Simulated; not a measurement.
# RbZnCl3 (model structure): convergence and level of theory in optics

How far do the settings move the optical read-outs of RbZnCl3 (model structure)? The structure is a model built here, which may or may not match a known phase. It was built so: All F replaced by Cl and K replaced by Rb in the Pm-3m structure of KZnF3. The cell given below was relaxed beforehand with the program.

Program: an electronic-structure code. Level of theory: DFT, PBE, plane-wave PAW, default files, scalar-relativistic, independent-particle optical response without local fields. Results are calculated unless marked as measured.

Report form: the programs' logs are mostly left out.

### Step 1. Set-up

Symmetry: Pm-3m, No. 221, cubic system. The conventional cell has a = 5.009 Å, b = 5.009 Å, c = 5.009 Å, α = 90.00°, β = 90.00°, γ = 90.00°. Nearest to Rb lie 12 Cl at 3.54 Å. Nearest to Zn lie 6 Cl at 2.50 Å. Cl has 2 Zn at 2.50 Å and 4 Rb at 3.54 Å nearest. All F replaced by Cl and K replaced by Rb in the Pm-3m structure of KZnF3. Farther neighbours and most contacts between anions are not listed.

### Step 2. Spectrum

The spectrum is a sum over vertical transitions between filled and empty bands at the fixed density, so many empty bands are needed.

File input.yaml:

```yaml
crystal:
  lattice:
    - [5.0087695709, 0.0, 0.0]
    - [0.0, 5.0087695709, 0.0]
    - [0.0, 0.0, 5.0087695709]
  atoms:
    - { symbol: Rb, position: [0.0, 0.0, 0.0] }
    - { symbol: Zn, position: [0.5, 0.5, 0.5] }
    - { symbol: Cl, position: [0.5, 0.0, 0.5] }
    - { symbol: Cl, position: [0.0, 0.5, 0.5] }
    - { symbol: Cl, position: [0.5, 0.5, 0.0] }
kpoints:
  mp_grid: { grid: [5, 5, 5] }
scf:
  occupations: { method: fixed }
hamiltonian:
  xc: pbe
  pseudopotentials: { kind: paw }
output:
  optics:
    e_range: [0, 20]
    de: 0.05
    sigma: 0.2
    nscf_kmesh: { grid: [5, 5, 5] }
    bands: auto
```

Run with:

```bash
$ dft run input.yaml --threads 2 --pin off --max-ram 5120MiB --backend cpu --events-out ev --progress --plain --runs-dir out
```

Elapsed: 47 s, on 2 threads of AMD EPYC 7R43, shared host; peak memory 0.73 GiB.

Numbers from this step:

| Quantity | Value |
| --- | --- |
| electronic dielectric constant ε∞, mean over x, y and z (by symmetry where fewer were run) | 3.887 |
| absorption onset, first axis (α over 10⁴ cm⁻¹, or the direct gap if that lies higher) | 1.834 eV |
| main peak of Im epsilon, first axis | 9.324 eV |
| photocurrent from vertical transitions in a film 500 nm thick on a perfect mirror (two passes), AM1.5G, no front reflection, all carriers collected | 17.85 mA/cm² |
| least direct gap on the mesh | 1.806 eV |
| bands summed | 99 |
| spectra valid up to | 37.15 eV |
| program's estimate of the k-sum error in Im epsilon | 0.04 % |
| electrons in the f-sum | 29.57 |

The Im ε, any direction by photon energy; read off at these points:

```csv
photon energy (eV),"Im ε, any direction"
1.00,0
1.50,0.00390
2.00,0.457
2.50,0.690
3.00,0.733
3.50,0.771
4.00,0.842
4.50,1.24
5.00,2.29
5.50,2.80
6.00,2.46
6.50,2.25
7.00,2.41
7.50,2.73
8.00,3.51
8.50,4.15
9.00,4.25
9.30,4.88
9.50,4.46
10.00,3.50
10.50,2.79
11.00,2.69
11.50,2.61
12.00,3.64
12.50,2.35
13.00,1.96
13.50,1.52
14.00,1.27
14.50,1.48
15.00,1.33
15.50,1.33
16.00,1.70
16.50,2.02
17.00,1.91
17.40,2.12
17.50,2.08
18.00,1.57
18.50,1.65
19.00,1.00
19.50,0.871
20.00,1.03
```

The most distinct maxima of the Im ε, any direction lie at 5.55, 9.30, 11.95 and 17.40 eV, the highest at 9.3 eV. 

### Step 3. Sum at the mesh points, shifted, 5×5×5

How good is the plain sum over mesh points?

Edit input.yaml of step 2 so:

```diff
@@ -23,3 +23,4 @@
     sigma: 0.2
-    nscf_kmesh: { grid: [5, 5, 5] }
+    nscf_kmesh: { grid: [5, 5, 5], shift: [0.5, 0.5, 0.5] }
+    kdotp_interpolation: "off"
     bands: auto
```

Elapsed: 16 s, on 2 threads; peak memory 0.44 GiB; 29 s of CPU time.

This step gave:

```
electronic dielectric constant ε∞, mean over x, y and z (by symmetry where fewer were run) : 3.885
least direct gap on the mesh                                                               : 2.447 eV
spectra valid up to                                                                        : 37.35 eV
electrons in the f-sum                                                                     : 29.56
```

The sum runs over mesh points 0.25 Å⁻¹ apart with no interpolation, so peaks are partly noise of the mesh and static values carry its error.

The Im ε has structure finer than the step of the table below, so its rows give means over 0.5 eV, whole bins alone (the curve runs from 0 to 20 eV). Peaks (eV: height): base run 5.55: 2.81, 9.30: 4.88, 11.95: 3.65, 17.40: 2.12; sum at the mesh points, shifted, 5×5×5 4.80: 2.79, 5.55: 3.59, 6.60: 3.29, 7.40: 3.74, 8.90: 5.42, 10.10: 3.70, 12.05: 3.97.

The runs together. Im ε against photon energy; means over each step:

```csv
photon energy (eV),base run,"sum at the mesh points, shifted, 5×5×5"
1.0,0,0
1.5,0.0210,0
2.0,0.424,0.137
2.5,0.685,1.48
3.0,0.733,0.0785
3.5,0.773,0.669
4.0,0.848,1.18
4.5,1.28,1.55
5.0,2.26,1.76
5.5,2.76,3.00
6.0,2.45,1.99
6.5,2.26,2.82
7.0,2.41,2.22
7.5,2.74,3.13
8.0,3.50,3.20
8.5,4.06,3.56
9.0,4.32,4.92
9.5,4.36,4.19
10.0,3.41,3.38
10.5,2.82,3.02
11.0,2.63,2.52
11.5,2.71,2.63
12.0,3.52,3.67
12.5,2.45,2.42
13.0,1.95,1.94
13.5,1.53,1.38
14.0,1.30,1.33
14.5,1.44,1.58
15.0,1.33,1.36
15.5,1.34,1.22
16.0,1.70,1.76
16.5,2.01,1.93
17.0,1.96,2.06
17.5,1.98,1.81
18.0,1.61,1.73
18.5,1.64,1.67
19.0,1.04,0.956
19.5,0.885,0.963
```

ε∞ hardly moves (3.887 to 3.885) and the least direct gap goes from 1.81 to 2.45 eV, in 33 % of the base run's time.

### Step 4. Spin-orbit coupling

Spin-orbit coupling splits p, d and f bands, most on heavy atoms, and doubles the states to solve for.

This step: DFT, PBE, plane-wave PAW, default files, with spin-orbit coupling, independent-particle optical response without local fields.

input.yaml, the sections that differ from step 3:

```yaml
hamiltonian:
  xc: pbe
  pseudopotentials: { kind: paw_fr }
magnetization:
  noncollinear: true
  spin_orbit: true
output:
  optics:
    e_range: [0, 15]
    de: 0.05
    sigma: 0.2
    nscf_kmesh: { grid: [5, 5, 5] }
    bands: { spectra_wanted_up_to: 15 }
# crystal, kpoints, scf: as in step 3
```

Elapsed: 4.5 min, on 2 threads; peak memory 1.4 GiB; 8.7 min of CPU time.

This step gave:

| Property | Result |
| --- | --- |
| electronic dielectric constant ε∞, mean over x, y and z (by symmetry where fewer were run) | 3.889 |
| absorption onset, first axis (α over 10⁴ cm⁻¹, or the direct gap if that lies higher) | 1.826 eV |
| main peak of Im epsilon, first axis | 9.323 eV |
| photocurrent from vertical transitions in a film 500 nm thick on a perfect mirror (two passes), AM1.5G, no front reflection, all carriers collected | 18.57 mA/cm² |
| least direct gap on the mesh | 1.758 eV |
| bands summed | 122 |
| spectra valid up to | 21.58 eV |
| program's estimate of the k-sum error in Im epsilon | 0.05 % |
| electrons in the f-sum | 27.40 |

The runs together. The Im ε by photon energy; read off at these points:

```csv
photon energy (eV),base run,spin-orbit coupling
1.00,0,0
1.50,0.00390,0.00647
2.00,0.457,0.453
2.50,0.690,0.690
3.00,0.733,0.733
3.50,0.771,0.773
4.00,0.842,0.844
4.50,1.24,1.25
5.00,2.29,2.29
5.50,2.80,2.80
6.00,2.46,2.46
6.50,2.25,2.24
7.00,2.41,2.42
7.50,2.73,2.73
8.00,3.51,3.50
8.50,4.15,4.15
9.00,4.25,4.24
9.30,4.88,4.87
9.50,4.46,4.46
10.00,3.50,3.51
10.50,2.79,2.78
11.00,2.69,2.69
11.50,2.61,2.60
12.00,3.64,3.65
12.50,2.35,2.37
13.00,1.96,1.96
13.50,1.52,1.52
14.00,1.27,1.30
14.50,1.48,1.48
15.00,1.33,1.37
15.50,1.33,-
16.00,1.70,-
16.50,2.02,-
17.00,1.91,-
17.40,2.12,-
17.50,2.08,-
18.00,1.57,-
18.50,1.65,-
19.00,1.00,-
19.50,0.871,-
20.00,1.03,-
```

ε∞ stays at 3.89, the least direct gap goes from 1.81 to 1.76 eV, the onset stays at 1.83 eV and the main peak stays at 9.32 eV, at 5.7 times the base run's time.

### Step 5. Static response, r2SCAN

Perturbation theory gives the static response with local fields and the functional's kernel, and it needs no empty bands.

This step: DFT, r2SCAN, plane-wave PAW, default files, scalar-relativistic, static field response by perturbation theory with local fields.

input.yaml, the sections that differ from step 4:

```yaml
hamiltonian:
  xc: r2scan
  pseudopotentials: { kind: paw }
dielectric: {}
# crystal, kpoints, scf: as in step 4
# magnetization: removed
# output: removed
```

Elapsed: 2.2 min, on 2 threads; peak memory 1.4 GiB; 4 min of CPU time.

Read-outs, printed or worked out from the files:

```
electronic dielectric constant ε∞, mean over x, y and z (by symmetry where fewer were run) : 3.294
```

ε∞ with local fields:

```
3.29 0.00 0.00
0.00 3.29 0.00
0.00 0.00 3.29
```

Diagonal elements. Born, by row:

```csv
atom,Z*xx (e),Z*yy (e),Z*zz (e)
Rb1,1.257,1.257,1.257
Zn2,2.846,2.846,2.846
Cl3,-0.842,-2.419,-0.842
Cl4,-2.419,-0.842,-0.842
Cl5,-0.842,-0.842,-2.419
```

The ε∞ with local fields is isotropic, 3.29.

### Step 6. Norm-conserving files

Against step 2, at the same geometry, the potentials and the cutoff change.

Another family of potentials for the same physics.

This step: DFT, PBE, plane waves, norm-conserving files, scalar-relativistic, independent-particle optical response without local fields.

Edit input.yaml of step 5 so:

```diff
@@ -16,4 +16,10 @@
 hamiltonian:
-  xc: r2scan
-  pseudopotentials: { kind: paw }
-dielectric: {}
+  xc: pbe
+  pseudopotentials: { kind: nc }
+output:
+  optics:
+    e_range: [0, 20]
+    de: 0.05
+    sigma: 0.2
+    nscf_kmesh: { grid: [5, 5, 5] }
+    bands: auto
```

The cutoff isn't typed and follows the default for these files.

Wall time 1.7 min (2 threads); peak memory 1.3 GiB.

Read-outs, printed or worked out from the files:

| Property | Result |
| --- | --- |
| electronic dielectric constant ε∞, mean over x, y and z (by symmetry where fewer were run) | 3.898 |
| absorption onset, first axis (α over 10⁴ cm⁻¹, or the direct gap if that lies higher) | 1.837 eV |
| main peak of Im epsilon, first axis | 9.328 eV |
| photocurrent from vertical transitions in a film 500 nm thick on a perfect mirror (two passes), AM1.5G, no front reflection, all carriers collected | 17.79 mA/cm² |
| least direct gap on the mesh | 1.808 eV |
| bands summed | 113 |
| spectra valid up to | 39.54 eV |
| electrons in the f-sum | 30.92 |

The runs together. Im ε against photon energy; read off at these points:

```csv
photon energy (eV),base run,norm-conserving files
1.00,0,0
1.50,0.00390,0.00375
2.00,0.457,0.452
2.50,0.690,0.686
3.00,0.733,0.727
3.50,0.771,0.763
4.00,0.842,0.831
4.50,1.24,1.23
5.00,2.29,2.25
5.50,2.80,2.78
6.00,2.46,2.48
6.50,2.25,2.25
7.00,2.41,2.41
7.50,2.73,2.71
8.00,3.51,3.52
8.50,4.15,4.17
9.00,4.25,4.25
9.30,4.88,4.88
9.35,4.88,4.89
9.50,4.46,4.49
10.00,3.50,3.52
10.50,2.79,2.81
11.00,2.69,2.73
11.50,2.61,2.62
12.00,3.64,3.67
12.50,2.35,2.37
13.00,1.96,1.98
13.50,1.52,1.55
14.00,1.27,1.29
14.50,1.48,1.50
15.00,1.33,1.34
15.50,1.33,1.35
16.00,1.70,1.72
16.50,2.02,2.04
17.00,1.91,1.94
17.40,2.12,2.16
17.50,2.08,2.12
18.00,1.57,1.59
18.50,1.65,1.68
19.00,1.00,1.03
19.50,0.871,0.893
20.00,1.03,1.05
```

ε∞ goes from 3.89 to 3.90, the least direct gap stays at 1.81 eV, the onset hardly moves (1.834 to 1.837 eV) and the main peak hardly moves (9.324 to 9.328 eV), at 2.2 times the base run's time.

### Step 7. Cost and result

Missteps, static runs and runs along another axis are left out of this table.

Times are for 2 threads of AMD EPYC 7R43, shared host. The runs compared:

```csv
no.,run,least direct gap on the mesh (eV),"electronic dielectric constant ε∞, mean over x, y and z (by symmetry where fewer were run)",time,memory (GiB)
1,spectrum,1.806,3.887,47 s,0.73
2,"sum at the mesh points, shifted, 5×5×5 (k not converged)",2.447,3.885,16 s,0.44
3,spin-orbit coupling,1.758,3.889,4.5 min,1.4
4,norm-conserving files,1.808,3.898,1.7 min,1.3
```

### Step 8. Summary of results

```json
{
 "electronic dielectric constant ε∞, mean over x, y and z (by symmetry where fewer were run) (independent particles)": "3.89",
 "absorption onset, first axis (α over 10⁴ cm⁻¹, or the direct gap if that lies higher)": "1.83 eV",
 "main peak of Im epsilon, first axis": "9.32 eV",
 "photocurrent from vertical transitions in a film 500 nm thick on a perfect mirror (two passes), AM1.5G, no front reflection, all carriers collected": "17.8 mA/cm²",
 "electronic dielectric constant ε∞, mean over x, y and z (by symmetry where fewer were run) (static response, r2SCAN)": "3.29"
}
```

**Reading.** ε∞ changes by under 1 % in “norm-conserving files”, “sum at the mesh points, shifted, 5×5×5” and “spin-orbit coupling”. The absorption coefficient passes 10⁴ cm⁻¹ at 1.83 eV, inside the visible range. Across the runs of step 7 the least direct gap on the mesh runs from 1.76 eV (spin-orbit coupling) to 2.45 eV (sum at the mesh points, shifted, 5×5×5 (k not converged)), while the wall time spans a factor of 17. In the base spectrum excitons and phonon-assisted transitions are missing, and so are local fields; PBE gaps are as a rule too small, which pulls the onset down and ε∞ up. In the base run ε includes the program's bounded estimate of what the bands above those summed add.

[Logs are printed without paths, hosts, clocks, repeated set-up lines and the standing remarks that a program may print on its own settings, such as how far it seeks lower states.]

[Hosts, paths, dates, database ids (printed as entryN), source tags and the programs' standing remarks are cut or masked in the printed files.]
